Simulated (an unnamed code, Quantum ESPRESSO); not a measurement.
# K2Se (Fm-3m): modes at Γ and the response to a field, part 2 of 3

Aim: the zone-centre modes of K2Se (Fm-3m).

Quantum ESPRESSO 7.5; DFT LDA, scalar-relativistic, plane waves, PseudoDojo norm-conserving pseudopotentials.

So far. Step 2 (A first look): A gap of 1.9 eV opens on this mesh, so the crystal is taken as an insulator; the start stands at -1.6 GPa. Step 4 (Self-consistent run for the response): The cell stands at -0.12 GPa, close enough for phonons. The relaxed cell has a = 7.451 Å (conventional setting).

## Step 5: Linear response at Γ

At q = 0 one unit cell holds all displacements; symmetry groups them into irreducible representations that are solved one by one. The response to a field gives ε∞ and the Born charges, which polar modes need.

File ph.in:

```
phonons
 &inputph
    prefix='x',
    outdir='./tmp',
    fildyn='g.dyn',
    tr2_ph=1.0d-18,
    epsil=.true.,
 /
0.000000000 0.000000000 0.000000000
```

Command:

```
$ OMP_NUM_THREADS=1 mpirun -n 4 ph.x -nk 4 -in ph.in > ph.out
```

The log of the run:

```text
[banners, grids, parts of the stress and lines that vanish by symmetry left out]
[banner, memory and clock lines left out]
Program PHONON v.7.5

     ./tmp/x.save/

     IMPORTANT: XC functional enforced from input :
     Exchange-correlation= PW
                           (   1   4   0   0   0   0   0)
     Any further DFT definition will be discarded
     Please, verify this is what you really want

     G-vector sticks info

     Reading collected, re-writing distributed wavefunctions in ./tmp/

     Number and degeneracy of irreps per q-point
       N         xq(1)         xq(2)         xq(3)   N irreps
       1   0.000000000   0.000000000   0.000000000       3
        3   3   3

     Calculation of q =    0.0000000   0.0000000   0.0000000

     phonons

     bravais-lattice index     =            0
     lattice parameter (alat)  =       9.9564  a.u.
     unit-cell volume          =     697.9057 (a.u.)^3
     number of atoms/cell      =            3
     number of atomic types    =            2
     kinetic-energy cut-off    =      78.0000  Ry
     charge density cut-off    =     312.0000  Ry
     convergence threshold     =      1.0E-18
     beta                      =       0.7000
     number of iterations used =            4
     Exchange-correlation= PW
                           (   1   4   0   0   0   0   0)

     celldm(1)=    9.95644  celldm(2)=    0.00000  celldm(3)=    0.00000
     celldm(4)=    0.00000  celldm(5)=    0.00000  celldm(6)=    0.00000

     crystal axes: (cart. coord. in units of alat)
               a(1) = ( -0.7071  0.0000  0.7071 )
               a(2) = (  0.0000  0.7071  0.7071 )
               a(3) = ( -0.7071  0.7071  0.0000 )

     reciprocal axes: (cart. coord. in units 2 pi/alat)
               b(1) = ( -0.7071 -0.7071  0.7071 )
               b(2) = (  0.7071  0.7071  0.7071 )
               b(3) = ( -0.7071  0.7071 -0.7071 )

     Atoms inside the unit cell:

     Cartesian axes

     site n.  atom      mass           positions (alat units)
        1  K      39.0983   tau(    1) = (   -1.06066    1.06066    1.06066  )
        2  K      39.0983   tau(    2) = (   -0.35355    0.35355    0.35355  )
        3  Se     78.9710   tau(    3) = (    0.00000    0.00000    0.00000  )

     Computing dynamical matrix for
                    q = (   0.0000000   0.0000000   0.0000000 )

     49 Sym.Ops. (with q -> -q+G )

     G cutoff =  783.4345  (  64767 G-vectors)     FFT grid: ( 60, 60, 60)
     number of k points=    16
                       cart. coord. in units 2pi/alat
        k(    1) = (   0.0000000   0.0000000   0.0000000), wk =   0.0092593
        k(    2) = (  -0.1178511   0.1178511  -0.1178511), wk =   0.0740741
        k(    3) = (  -0.2357023   0.2357023  -0.2357023), wk =   0.0740741
        [... further k-points left out ...]

     PseudoPot. # 1 for K  read from file:
     ./pseudo/K.upf
     Pseudo is Norm-conserving + core correction, Zval =  9.0
     Using radial grid of 2170 points,  6 beta functions with:
                l(1) =   0
                l(2) =   0
                l(3) =   1
                l(4) =   1
                l(5) =   2
                l(6) =   2

     PseudoPot. # 2 for Se read from file:
     ./pseudo/Se.upf
     Pseudo is Norm-conserving + core correction, Zval = 16.0
     Using radial grid of 1198 points,  6 beta functions with:
                l(1) =   0
                l(2) =   0
                l(3) =   1
                l(4) =   1
                l(5) =   2
                l(6) =   2

     Mode symmetry, O_h (m-3m)  point group:

     Electric field:
     Dielectric constant
     Born effective charges as d Force / d E

     Atomic displacements:
     There are    3 irreducible representations

     Representation     1      3 modes -  To be done

     Representation     2      3 modes -  To be done

     Representation     3      3 modes -  To be done

     Alpha used in Ewald sum =   2.8000

     Electric Fields Calculation

      thresh= 1.000E-02 alpha_mix =  0.700 |ddv_scf|^2 =  1.307E-07

      thresh= 3.615E-05 alpha_mix =  0.700 |ddv_scf|^2 =  2.066E-08

      thresh= 1.437E-05 alpha_mix =  0.700 |ddv_scf|^2 =  3.378E-10

      thresh= 1.838E-06 alpha_mix =  0.700 |ddv_scf|^2 =  1.657E-11

      thresh= 4.070E-07 alpha_mix =  0.700 |ddv_scf|^2 =  1.384E-12

      thresh= 1.176E-07 alpha_mix =  0.700 |ddv_scf|^2 =  1.033E-14

      thresh= 1.016E-08 alpha_mix =  0.700 |ddv_scf|^2 =  5.064E-16

      thresh= 2.250E-09 alpha_mix =  0.700 |ddv_scf|^2 =  1.448E-18

      thresh= 1.203E-10 alpha_mix =  0.700 |ddv_scf|^2 =  1.201E-19

     End of electric fields calculation

          Dielectric constant in cartesian axis

          (       3.441310501      -0.000000000      -0.000000000 )
          (       0.000000000       3.441310501      -0.000000000 )
          (      -0.000000000       0.000000000       3.441310501 )

          Effective charges (d Force / dE) in cartesian axis without acoustic sum rule applied (asr)

           atom    1  K     Mean Z*:        0.93005
      Ex  (        0.93005        0.00000       -0.00000 )
      Ey  (        0.00000        0.93005        0.00000 )
      Ez  (       -0.00000        0.00000        0.93005 )
           atom    2  K     Mean Z*:        0.93005
      Ex  (        0.93005       -0.00000       -0.00000 )
      Ey  (       -0.00000        0.93005        0.00000 )
      Ez  (       -0.00000        0.00000        0.93005 )
           atom    3  Se    Mean Z*:       -1.86197
      Ex  (       -1.86197        0.00000        0.00000 )
      Ey  (        0.00000       -1.86197        0.00000 )
      Ez  (       -0.00000        0.00000       -1.86197 )

          Effective charges Sum: Mean:       -0.00188
             -0.00188        0.00000       -0.00000
              0.00000       -0.00188        0.00000
             -0.00000        0.00000       -0.00188

          Effective charges (d Force / dE) in cartesian axis with asr applied:
           atom    1  K     Mean Z*:        0.93067
      E*x (        0.93067        0.00000       -0.00000 )
      E*y (        0.00000        0.93067        0.00000 )
      E*z (        0.00000        0.00000        0.93067 )
           atom    2  K     Mean Z*:        0.93067
      E*x (        0.93067       -0.00000       -0.00000 )
      E*y (       -0.00000        0.93067       -0.00000 )
      E*z (       -0.00000       -0.00000        0.93067 )
           atom    3  Se    Mean Z*:       -1.86134
      E*x (       -1.86134        0.00000        0.00000 )
      E*y (        0.00000       -1.86134       -0.00000 )
      E*z (        0.00000       -0.00000       -1.86134 )

     Representation #   1 modes #   1   2   3

     Self-consistent Calculation

      thresh= 1.000E-02 alpha_mix =  0.700 |ddv_scf|^2 =  2.217E-07

      thresh= 4.708E-05 alpha_mix =  0.700 |ddv_scf|^2 =  4.404E-08

      thresh= 2.099E-05 alpha_mix =  0.700 |ddv_scf|^2 =  2.157E-10

      thresh= 1.469E-06 alpha_mix =  0.700 |ddv_scf|^2 =  1.393E-12

      thresh= 1.180E-07 alpha_mix =  0.700 |ddv_scf|^2 =  9.366E-15

[...]
End of self-consistent calculation

     Convergence has been achieved

     Representation #   2 modes #   4   5   6

     Self-consistent Calculation

[...]
End of self-consistent calculation

     Convergence has been achieved

     Representation #   3 modes #   7   8   9

     Self-consistent Calculation

[...]
thresh= 3.501E-05 alpha_mix =  0.700 |ddv_scf|^2 =  2.255E-08

      thresh= 1.502E-05 alpha_mix =  0.700 |ddv_scf|^2 =  2.926E-10

      thresh= 1.711E-06 alpha_mix =  0.700 |ddv_scf|^2 =  1.781E-11

      thresh= 4.221E-07 alpha_mix =  0.700 |ddv_scf|^2 =  9.386E-14

      thresh= 3.064E-08 alpha_mix =  0.700 |ddv_scf|^2 =  3.238E-16

      thresh= 1.799E-09 alpha_mix =  0.700 |ddv_scf|^2 =  9.402E-18

      thresh= 3.066E-10 alpha_mix =  0.700 |ddv_scf|^2 =  4.766E-20

     End of self-consistent calculation

     Convergence has been achieved

     Number of q in the star =    1
     List of q in the star:
          1   0.000000000   0.000000000   0.000000000

          Dielectric constant in cartesian axis

          (       3.441310501      -0.000000000      -0.000000000 )
          (       0.000000000       3.441310501      -0.000000000 )
          (      -0.000000000       0.000000000       3.441310501 )

          Effective charges (d Force / dE) in cartesian axis without acoustic sum rule applied (asr)

           atom    1  K     Mean Z*:        0.93005
      Ex  (        0.93005        0.00000       -0.00000 )
      Ey  (        0.00000        0.93005        0.00000 )
      Ez  (       -0.00000        0.00000        0.93005 )
           atom    2  K     Mean Z*:        0.93005
      Ex  (        0.93005       -0.00000       -0.00000 )
      Ey  (       -0.00000        0.93005        0.00000 )
      Ez  (       -0.00000        0.00000        0.93005 )
           atom    3  Se    Mean Z*:       -1.86197
      Ex  (       -1.86197        0.00000        0.00000 )
      Ey  (        0.00000       -1.86197        0.00000 )
      Ez  (       -0.00000        0.00000       -1.86197 )

          Effective charges Sum: Mean:       -0.00188
             -0.00188        0.00000       -0.00000
              0.00000       -0.00188        0.00000
             -0.00000        0.00000       -0.00188

          Effective charges (d Force / dE) in cartesian axis with asr applied:
           atom    1  K     Mean Z*:        0.93067
      E*x (        0.93067        0.00000       -0.00000 )
      E*y (        0.00000        0.93067        0.00000 )
      E*z (        0.00000        0.00000        0.93067 )
           atom    2  K     Mean Z*:        0.93067
      E*x (        0.93067       -0.00000       -0.00000 )
      E*y (       -0.00000        0.93067       -0.00000 )
      E*z (       -0.00000       -0.00000        0.93067 )
           atom    3  Se    Mean Z*:       -1.86134
      E*x (       -1.86134        0.00000        0.00000 )
      E*y (        0.00000       -1.86134       -0.00000 )
      E*z (        0.00000       -0.00000       -1.86134 )

     Diagonalizing the dynamical matrix

     q = (    0.000000000   0.000000000   0.000000000 )

 **************************************************************************
     freq (    1) =      -0.078532 [THz] =      -2.619533 [cm-1]
     freq (    2) =      -0.078532 [THz] =      -2.619533 [cm-1]
     freq (    3) =      -0.078532 [THz] =      -2.619533 [cm-1]
     freq (    4) =       3.819795 [THz] =     127.414661 [cm-1]
     freq (    5) =       3.819795 [THz] =     127.414661 [cm-1]
     freq (    6) =       3.819795 [THz] =     127.414661 [cm-1]
     freq (    7) =       4.000865 [THz] =     133.454498 [cm-1]
     freq (    8) =       4.000865 [THz] =     133.454498 [cm-1]
     freq (    9) =       4.000865 [THz] =     133.454498 [cm-1]
 **************************************************************************

     Mode symmetry, O_h (m-3m)  point group:

     freq (   1-   3) =         -2.6  [cm-1]   --> T_1u G_15  G_4- I
     freq (   4-   6) =        127.4  [cm-1]   --> T_2g G_25' G_5+ R
     freq (   7-   9) =        133.5  [cm-1]   --> T_1u G_15  G_4- I
```

This step gave:

- miss of the charge sum rule: 0.001870 e
- largest acoustic frequency at the zone centre before the sum rule: -2.62 cm⁻¹
- highest optical zone-centre mode (no LO-TO term): 133.4 cm⁻¹
- lowest optical zone-centre mode: 127.4 cm⁻¹
- mean high-frequency dielectric constant: 3.441
- largest Born charge in size (third of the trace): 1.862 e

Optical modes; normalised displacements of the dynamical-matrix file. Modes at Γ, with each element's share of the kinetic energy:

```
mode  frequency (cm⁻¹)  symmetry  K %  Se %
   1             127.4       T2g  100     0
   2             127.4       T2g  100     0
   3             127.4       T2g  100     0
   4             133.5       T1u   50    50
   5             133.5       T1u   50    50
   6             133.5       T1u   50    50
```

Displacements in mode 1 (127.4 cm⁻¹), the largest set to 1:
```
K1  -0.27 -0.11 -1.00
K2   0.27  0.11  1.00
Se3  0.00  0.00  0.00
```

Displacements in mode 6 (133.5 cm⁻¹), the largest set to 1:
```
K1  -0.53 -0.22  1.00
K2  -0.53 -0.22  1.00
Se3  0.53  0.21 -0.99
```

Born charge (rows field, columns displacement), before the sum rule (e), principal values of the symmetric part by kind of site:

```
atom  atoms with these values    low  middle   high   mean
  K1                        2   0.93    0.93   0.93   0.93
 Se3                        1  -1.86   -1.86  -1.86  -1.86
```

In full for K1:

```
0.93 0.00 0.00
0.00 0.93 0.00
0.00 0.00 0.93
```

High-frequency dielectric tensor:

```
3.44 0.00 0.00
0.00 3.44 0.00
0.00 0.00 3.44
```

The acoustic modes at Γ come out as far as 2.6 cm⁻¹ from zero, where they should vanish, a small numerical error; the Born charges miss their sum rule by 0.0019 e, which is good.

## Step 6: Modes with the sum rule

A rigid shift of the crystal must cost nothing, but grids and finite bases break this; the acoustic sum rule is imposed before the matrix is diagonalised again. With Born charges the intensities follow, and the static dielectric tensor.

File dynmat.in:

```
 &input
    fildyn='g.dyn',
    asr='simple',
    lperm=.true.,
 /
```

Command:

```
$ dynmat.x -in dynmat.in > dynmat.out
```

The log of the run:

```text
[banner, memory and clock lines left out]
Program DYNMAT v.7.5

     Reading Dynamical Matrix from file g.dyn
     ...Force constants read
     ...epsilon and Z* read
     A direction for q was not specified:TO-LO splitting will be absent

     Polarizability (A^3 units)
     multiply by 0.551338 for Clausius-Mossotti correction
        20.091543    0.000000   -0.000000
        -0.000000   20.091543    0.000000
        -0.000000   -0.000000   20.091543

     IR activities are in (D/A)^2/amu units

# mode   [cm-1]    [THz]      IR
    1     -0.00   -0.0000    0.0000
    2      0.00    0.0000    0.0000
    3      0.00    0.0000    0.0000
    4    127.43    3.8203    0.0000
    5    127.43    3.8203    0.0000
    6    127.43    3.8203    0.0000
    7    133.48    4.0016    2.0344
    8    133.48    4.0016    2.0344
    9    133.48    4.0016    2.0344

Electronic dielectric permittivity tensor (relative, adimensional)
         3.441311    0.000000   -0.000000
        -0.000000    3.441311    0.000000
        -0.000000   -0.000000    3.441311

 ... with zone-center polar mode contributions
         5.796081    0.000000   -0.000000
         0.000000    5.796081    0.000000
        -0.000000    0.000000    5.796081

[end of the log left out, with the tail of the file of modes that dynmat.x writes under the same name]
```

Read from the output:

| Property | Result |
| --- | --- |
| highest optical zone-centre mode (no LO-TO term) | 133.5 cm⁻¹ |
| mean static dielectric constant | 5.796 |

Zone-centre frequencies as printed; negative means imaginary. Modes:

```
mode  frequency (cm⁻¹)
   1                 0
   2                 0
   3                 0
   4             127.4
   5             127.4
   6             127.4
   7             133.5
   8             133.5
   9             133.5
```

Degenerate modes summed, no LO-TO term. Lines of the infrared spectrum (strongest = 100):

```
position (cm⁻¹)  lines merged  label  IR intensity, relative
            127             3    T2g                     0.0
            133             3    T1u                     100
```

Static dielectric tensor (ions relaxed, fixed cell):

```
5.80 0.00 0.00
0.00 5.80 0.00
0.00 0.00 5.80
```

The rule moves no optical mode by more than 0.1 cm⁻¹.

## Step 7: Sum rules set otherwise: a sum rule for molecules or wires on a crystal

This rule also removes rotations, which suits wires and not a crystal; it is tried to see the harm.

File dynmat.in:

```
 &input
    fildyn='g.dyn',
    asr='one-dim',
    lperm=.true.,
 /
```

Command:

```
$ dynmat.x -in dynmat.in > dynmat.out
```

The log of the run:

```text
[banner, memory and clock lines left out]
Program DYNMAT v.7.5

     Reading Dynamical Matrix from file g.dyn
     ...Force constants read
     ...epsilon and Z* read
asr rotation axis in 1D system=    3
     Acoustic Sum Rule: || Z*(ASR) - Z*(orig)|| =    1.723269E+00
     Acoustic Sum Rule: ||dyn(ASR) - dyn(orig)||=    6.954200E-02
     A direction for q was not specified:TO-LO splitting will be absent

     Polarizability (A^3 units)
     multiply by 0.551338 for Clausius-Mossotti correction
        20.091543    0.000000   -0.000000
        -0.000000   20.091543    0.000000
        -0.000000   -0.000000   20.091543

     IR activities are in (D/A)^2/amu units

# mode   [cm-1]    [THz]      IR
    1     -0.00   -0.0000    0.0000
    2     -0.00   -0.0000    0.0000
    3      0.00    0.0000    0.0000
    4      0.00    0.0000    0.0000
    5    127.41    3.8198    0.0000
    6    127.41    3.8198    0.0000
    7    133.35    3.9978    1.1247
    8    133.44    4.0006    2.0344
    9    133.44    4.0006    2.0344

Electronic dielectric permittivity tensor (relative, adimensional)
         3.441311    0.000000   -0.000000
        -0.000000    3.441311    0.000000
        -0.000000   -0.000000    3.441311

 ... with zone-center polar mode contributions
         5.271454   -0.525878    0.000000
        -0.525878    5.271454   -0.000000
         0.000000   -0.000000    5.797332

[end of the log left out, with the tail of the file of modes that dynmat.x writes under the same name]
```

The program raised no error, yet the settings are not those of a careful run.

The fault: a sum rule for molecules or wires on a crystal; 1 optical mode is projected out to zero frequency, as if it were a rotation, and the static dielectric tensor is spoilt.

For a crystal the rule has to be 'simple' or 'crystal'.

Zone-centre frequencies as printed; negative means imaginary. Modes:

```
mode  frequency (cm⁻¹)
   1                 0
   2                 0
   3                 0
   4                 0
   5             127.4
   6             127.4
   7             133.3
   8             133.4
   9             133.4
```

## Step 8: Modes along a direction of q (1 0 0)

A longitudinal polar mode sets up a macroscopic field that stiffens it; the term hangs on the direction from which q goes to zero.

File dynmat.in:

```
 &input
    fildyn='g.dyn',
    asr='simple',
    q(1)=1.0,
    q(2)=0.0,
    q(3)=0.0,
 /
```

Command:

```
$ dynmat.x -in dynmat.in > dynmat.out
```

The log of the run:

```text
[banner, memory and clock lines left out]
Program DYNMAT v.7.5

     Reading Dynamical Matrix from file g.dyn
     ...Force constants read
     ...epsilon and Z* read

     Polarizability (A^3 units)
     multiply by 0.551338 for Clausius-Mossotti correction
        20.091543    0.000000   -0.000000
        -0.000000   20.091543    0.000000
        -0.000000   -0.000000   20.091543

     IR activities are in (D/A)^2/amu units

# mode   [cm-1]    [THz]      IR
    1     -0.00   -0.0000    0.0000
    2     -0.00   -0.0000    0.0000
    3      0.00    0.0000    0.0000
    4    127.43    3.8203    0.0000
    5    127.43    3.8203    0.0000
    6    127.43    3.8203    0.0000
    7    133.48    4.0016    2.0344
    8    133.48    4.0016    2.0344
    9    173.23    5.1933    2.0344

[end of the log left out, with the tail of the file of modes that dynmat.x writes under the same name]
```

This step gave:

| Item | Value |
| --- | --- |
| highest mode moved by the LO-TO term | 173.2 cm⁻¹ |

Zone-centre frequencies as printed; negative means imaginary. Modes:

```
mode  frequency (cm⁻¹)
   1                 0
   2                 0
   3                 0
   4             127.4
   5             127.4
   6             127.4
   7             133.5
   8             133.5
   9             173.2
```

The field moves one mode, from 134 to 173 cm⁻¹; the others stay.

(Part 2 of 3 ends here.)

[Host names and launcher messages were left out of these logs when they were recorded.]

[Logs are printed without paths, hosts, clocks, repeated set-up lines and the standing remarks that a program may print on its own settings, such as how far it seeks lower states.]

[Hosts, paths, dates, database ids (printed as entryN), source tags and the programs' standing remarks are cut or masked in the printed files.]
